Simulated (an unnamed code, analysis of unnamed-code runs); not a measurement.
# BN (F-43m): the host for defect calculations

Aim: the runs on the perfect crystal BN (F-43m) that a defect calculation needs first.

Method: plane-wave PAW DFT, LDA; relaxation of the host's cell and atoms, in the first sound run; inputs show where later runs differ, in the unnamed code.

## (1) The structure

The structure is cubic, space group F-43m (No. 216). Conventional cell: a = 3.606 Å, b = 3.606 Å, c = 3.606 Å, α = 90.00°, β = 90.00°, γ = 90.00°. B has 4 N at 1.56 Å nearest. Nearest to N lie 4 B at 1.56 Å. Farther neighbours and most contacts between anions are not listed.

## (2) Host cell relaxation

Lattice and positions are set free, within the symmetry that the program keeps.

cell/input.yaml

```yaml
crystal:
  lattice:
    - [0.0, 1.8028977, 1.8028977]
    - [1.8028977, 0.0, 1.8028977]
    - [1.8028977, 1.8028977, 0.0]
  atoms:
    - { symbol: B, position: [0.0, 0.0, 0.0] }
    - { symbol: "N", position: [0.25, 0.25, 0.25] }
basis:
  ecutwfc: 420
  xc_grid: 2
hamiltonian:
  xc: lda
kpoints:
  mp_grid: { grid: [13, 13, 13] }
scf:
  occupations: { method: fixed }
  max_iter: 100
relax:
  f_tol: 0.005
  max_steps: 60
  cell: {}
output:
  forces: true
  stress: true
checkpoint:
  write: "../cell.run"
  compress: false
  write_wavefunctions: false
  write_every: 100000
```

Started as:

```
$ dft run input.yaml --threads 12 --pin off --max-ram 56524MiB --backend cuda --events-out ev --progress --plain --runs-dir out
```

Numbers of over 12 decimals in the logs are rounded to 6 here.

The log of the run:

```text
Engine: dft, aarch64-unknown-linux-gnu
[...]
Pseudopotential: B, paw, valence charge 3, recommended cutoff 420 eV (normal), B.paw
Pseudopotential: N, paw, valence charge 5, recommended cutoff 420 eV (normal), N.paw
Functional definition: SPW92
[...]
Crystal: 2 atoms, lattice volume = 11.720 Å³
Basis set: ecut = 420 eV, 259 PW (Γ), exchange–correlation on 36×36×36 points (8 copies of the dense FFT grid, shifted against one another)
Bands: 8, of which v1, the nominal top of the filled ones, is band 4 counted from 1 (3 counted from 0)
[...]
Space group: F-43m (ITA 216), of the structure as read, at distance tolerance 2.3e-5 Å
k-points: 84 of 2197 (time reversal used)
[...]
Functional: x = slater, c = lda
SCF iter   1: F=—  HF=-526.463772 eV  |F-HF|=—  |Δ(HF+E_count)|=         —  Δρ=7.49e-3  dr2=4.79e-3  ethr=1.77e-3  ⟨swp⟩=4.0  Hψ=3927  notcnv=0  defer=133
[...]
SCF 7 converged in 4 iterations: F = -526.468592 eV  dr2 = 9.63e-12
relax step   7: F+E_penalty+E_count = -526.46859155 eV  Δ(F+E_penalty+E_count) = +1.436e-4 eV  max|allowed force component| = 1.342e-16 eV/Å  Δτ_max = 0.0000 Å  P = -0.013 GPa  Ω = 11.476 Å³  stress o [...]
basis re-selected at this cell: Δ(F+E_penalty+E_count) = +1.436e-4 eV, ΔP = -0.005 GPa vs the last step (what re-selecting the basis moved, of the pressure what is left beyond the Pulay correction tha [...]
SCF converged after 4 iterations
Free energy (F): -526.468592 eV
[...]
Fermi energy:    11.392677 eV
--- Per-component energies (eV) ---
[...]
--- Forces (eV/Å), atoms counted from 1 ---
[...]
--- Stress (GPa, compression-positive) ---
       -0.012590       0.000000      -0.000000
        0.000000      -0.012590       0.000000
        0.000000       0.000000      -0.012590
  P = ⅓ Tr σ = -0.0126 GPa (-0.126 kbar)
--- Band table (eV; the first three rows and the last of 84) ---
[...]
--- Relaxed structure (5 steps of the walk, 5 accepted, 2 SCFs on fresh bases) ---
[...]
```

The job ended after 3 s (1 × NVIDIA GB200 with 12 threads of Arm Neoverse V2, shared host; peak memory 0.97 GiB; 4.8 s of CPU time).

The steps of the relaxation:

```csv
step,energy less that of the first step (eV),largest force component (eV/Å),pressure (GPa),volume (Å³)
1,0.0000,0.0000,-8.16,11.72
2,-0.0063,0.0000,-3.41,11.58
3,-0.0081,0.0000,0.08,11.48
4,-0.0081,0.0000,0.00,11.48
5,-0.0063,0.0000,-0.26,11.48
6,-0.0064,0.0000,-0.01,11.48
7*,-0.0062,0.0000,-0.01,11.48
```

Relaxation steps marked * repeat the geometry before them on a plane-wave basis chosen anew for their cell, so energy and pressure can jump there. The log counts 2 steps on a newly chosen plane-wave basis, not all of them marked here; energy and pressure can jump at such steps.

```csv
"conventional cell, symmetrised",before,after,change
a (Å),3.606,3.581,-0.7 %
b (Å),3.606,3.581,-0.7 %
c (Å),3.606,3.581,-0.7 %
volume (Å³/atom),5.86,5.74,-2.1 %
```

The relaxed structure:

```xyz
2
Lattice="0.0000 1.7903 1.7903 1.7903 0.0000 1.7903 1.7903 1.7903 0.0000" Properties=species:S:1:pos:R:3 pbc="T T T"
B     0.0000    0.0000    0.0000
N     0.8951    0.8951    0.8951
```

This step gave:

| Property | Result |
| --- | --- |
| pressure | -0.01259 GPa |

The relaxation ends with a pressure of -0.01 GPa.

## (3) Dielectric tensors of the host

The response to a uniform electric field gives the electronic dielectric tensor.

This step: plane-wave PAW DFPT, PBEsol; dielectric tensors, Born charges and zone-centre modes of the host (unnamed code).

eps/input.yaml

```yaml
crystal:
  lattice:
    - [0.0, 1.7902806957, 1.7902806957]
    - [1.7902806957, 0.0, 1.7902806957]
    - [1.7902806957, 1.7902806957, 0.0]
  atoms:
    - { symbol: B, position: [0.0, 0.0, 0.0] }
    - { symbol: "N", position: [0.25, 0.25, 0.25] }
basis:
  ecutwfc: 420
hamiltonian:
  xc: pbesol
kpoints:
  mp_grid: { grid: [11, 11, 11] }
scf:
  occupations: { method: fixed }
  max_iter: 100
phonons:
  method: dfpt
  dielectric: true
  rigid_motions: translations
```

The log of the run:

```text
[...]
Crystal: 2 atoms, lattice volume = 11.476 Å³
Basis set: ecut = 420 eV, 229 PW (Γ), exchange–correlation on 36×36×36 points (8 copies of the dense FFT grid, shifted against one another)
Bands: 8, of which v1, the nominal top of the filled ones, is band 4 counted from 1 (3 counted from 0)
[...]
k-points: 216 of 1331 (irreducible under 4 space group operations, time reversal used)
[...]
SCF iter   1: F=—  HF=-533.832931 eV  |F-HF|=—  |Δ(HF+E_count)|=         —  Δρ=9.73e-3  dr2=8.12e-3  ethr=1.77e-3  ⟨swp⟩=4.0  Hψ=10112  notcnv=0  defer=349
[...]
SCF iter   2: F=—  HF=-533.830474 eV  |F-HF|=—  |Δ(HF+E_count)|=   2.46e-3  Δρ=2.67e-3  dr2=6.09e-4  ethr=1.02e-4  ⟨swp⟩=2.3  Hψ=4081  notcnv=0  defer=417
[...]
SCF iter   5: F=—  HF=-533.830290 eV  |F-HF|=—  |Δ(HF+E_count)|=   3.98e-6  Δρ=8.78e-6  dr2=3.03e-9  ethr=1.49e-8  ⟨swp⟩=2.0  Hψ=2582  notcnv=0
SCF iter   6: F=-533.830290 eV  HF=-533.830290 eV  |F-HF|=2.77e-11  |Δ(HF+E_count)|=   3.38e-9  Δρ=6.80e-7  dr2=1.02e-11  ethr=1.25e-12  ⟨swp⟩=7.4  Hψ=11111  notcnv=0
SCF 1 converged in 6 iterations: F = -533.830290 eV  dr2 = 1.02e-11
[...]
SCF converged after 6 iterations
Free energy (F): -533.830290 eV
[...]
Fermi energy:    11.604805 eV
[...]
--- Band table (eV; the first three rows and the last of 216) ---
[...]
--- Phonons (Γ-DFPT): 2 representative perturbations + reference, on 216 of 1331 k-points (Σ response iterations 10) ---
  k mesh reduced under 4 symmetry operations, with k and −k counted as one. Each operation leaves every solved perturbation unchanged. A smaller set is not considered because the run solves the response to a homogeneous field
  ASR residual: 1.344e-4 → 0.000e0 eV/Å²; symmetrization residual: 1.102e-8 eV/Å²
  ASR residual per site (eV/Å²): 6.29e-5 1.34e-4
  Γ frequencies (cm⁻¹): 0.00 0.00 0.00 1073.94 1073.94 1073.94
  ε∞ (high-frequency dielectric tensor):
        4.610913     0.000000     0.000000
       -0.000000     4.610913     0.000000
        0.000000     0.000000     4.610913
  ε⁰ (static dielectric tensor: ions relaxed, cell fixed):
        6.792376     0.000000     0.000000
       -0.000000     6.792376    -0.000000
        0.000000    -0.000000     6.792376
  ε⁰ − ε∞ (ionic part):
        2.181463    -0.000000     0.000000
       -0.000000     2.181463    -0.000000
        0.000000    -0.000000     2.181463
  softest optical mode at Γ: 1073.94 cm⁻¹; the repairs (sum rule, projections) moved no ω² at Γ by more than (1.62 cm⁻¹)²
  Born effective charges Z* (e; rows j = field, columns β = displacement):
    site 0:
         1.89213   -0.00000    0.00000
         0.00000    1.89213   -0.00000
         0.00000   -0.00000    1.89213
    site 1:
        -1.89213    0.00000   -0.00000
        -0.00000   -1.89213    0.00000
        -0.00000    0.00000   -1.89213
  Z* charge neutrality: 7.986e-9 e pre-enforcement
  k-mesh period / interband length: 27.9 Å / 1.29 Å = 21.62 at k = (0.0000, 0.4545, 0.4545), direct gap 9.443 eV — 14 or more, which is no proof of convergence
  optical modes at Γ without the LO–TO term, one row a degenerate level:
      ω (cm⁻¹)  modes    IR ((D/Å)²/amu)
       1073.94      3            40.6130
  optical modes at Γ + LO–TO along q̂ = [1.0000, 0.0000, 0.0000]:
      ω (cm⁻¹)  modes    IR ((D/Å)²/amu)
       1073.94      2            27.0753
       1303.46      1            13.5377
  optical modes at Γ + LO–TO along q̂ = [0.0000, 1.0000, 0.0000]:
      ω (cm⁻¹)  modes    IR ((D/Å)²/amu)
       1073.94      2            27.0753
       1303.46      1            13.5377
  optical modes at Γ + LO–TO along q̂ = [0.0000, 0.0000, 1.0000]:
      ω (cm⁻¹)  modes    IR ((D/Å)²/amu)
       1073.94      2            27.0753
       1303.46      1            13.5377
[...]
```

The job ended after 3.9 s (1 × NVIDIA GB200 with 12 threads; peak memory 1.4 GiB; 14 s of CPU time).

In the SCF lines HF is the Harris–Foulkes energy and dr2 the Hartree energy of the density residual, in eV; the loop may stop once dr2 is under the threshold and the program's other checks hold. Hψ counts applications of the Hamiltonian.

Electronic dielectric tensor:

```
4.61 0.00 0.00
0.00 4.61 0.00
0.00 0.00 4.61
```

Static dielectric tensor:

```
6.79 0.00 0.00
0.00 6.79 0.00
0.00 0.00 6.79
```

The electronic dielectric tensor is isotropic, 4.61. The static dielectric tensor is isotropic, 6.79.

## (4) Primitive cell on a dense mesh

A dense mesh gives the host's converged energy, against which the supercell's sampling is tested.

This step: plane-wave PAW DFT, LDA; single point of the host's primitive cell on a dense mesh (unnamed code).

dense/input.yaml

```yaml
crystal:
  lattice:
    - [0.0, 1.7902806957, 1.7902806957]
    - [1.7902806957, 0.0, 1.7902806957]
    - [1.7902806957, 1.7902806957, 0.0]
  atoms:
    - { symbol: B, position: [0.0, 0.0, 0.0] }
    - { symbol: "N", position: [0.25, 0.25, 0.25] }
basis:
  ecutwfc: 420
  xc_grid: 2
hamiltonian:
  xc: lda
kpoints:
  mp_grid: { grid: [13, 13, 13] }
scf:
  occupations: { method: fermi_dirac, width: 0.01 }
  max_iter: 80
```

The log of the run:

```text
[...]
Crystal: 2 atoms, lattice volume = 11.476 Å³
Basis set: ecut = 420 eV, 229 PW (Γ), exchange–correlation on 36×36×36 points (8 copies of the dense FFT grid, shifted against one another)
Bands: 8, of which v1, the nominal top of the filled ones, is band 4 counted from 1 (3 counted from 0)
[...]
k-points: 84 of 2197 (time reversal used)
[...]
SCF iter   1: F=—  HF=-526.470165 eV  |F-HF|=—  |Δ(HF+E_count)|=         —  Δρ=7.94e-3  dr2=5.31e-3  ethr=1.77e-3  ⟨swp⟩=4.6  Hψ=4468  notcnv=0
[...]
SCF iter   2: F=—  HF=-526.468749 eV  |F-HF|=—  |Δ(HF+E_count)|=   1.42e-3  Δρ=3.31e-3  dr2=4.64e-4  ethr=6.63e-5  ⟨swp⟩=2.1  Hψ=1710  notcnv=0
[...]
SCF iter   5: F=-526.468592 eV  HF=-526.468592 eV  |F-HF|=6.20e-9  |Δ(HF+E_count)|=   7.35e-7  Δρ=2.40e-5  dr2=2.45e-8  ethr=3.56e-8  ⟨swp⟩=1.2  Hψ=739  notcnv=0
SCF iter   6: F=-526.468592 eV  HF=-526.468592 eV  |F-HF|=6.14e-12  |Δ(HF+E_count)|=   3.64e-9  Δρ=1.61e-6  dr2=6.75e-11  ethr=3.07e-10  ⟨swp⟩=1.0  Hψ=1942  notcnv=0
SCF 1 converged in 6 iterations: F = -526.468592 eV  dr2 = 6.75e-11
[...]
SCF converged after 6 iterations
Free energy (F): -526.468592 eV
[...]
Fermi energy:    13.623521 eV
[...]
```

The job ended after 1.3 s (1 × NVIDIA GB200 with 12 threads; peak memory 0.95 GiB; 1.6 s of CPU time).

(Continued in part 2 of 2.)

[Logs are printed without paths, hosts, clocks, repeated set-up lines and the standing remarks that a program may print on its own settings, such as how far it seeks lower states.]

[Hosts, paths, dates, database ids (printed as entryN), source tags and the programs' standing remarks are cut or masked in the printed files.]

[Runs of the host that timed out are not shown.]

[For some hosts the program warned that the k-mesh of the response run may be too coarse for force constants and the static dielectric constant; such warnings are not always shown.]
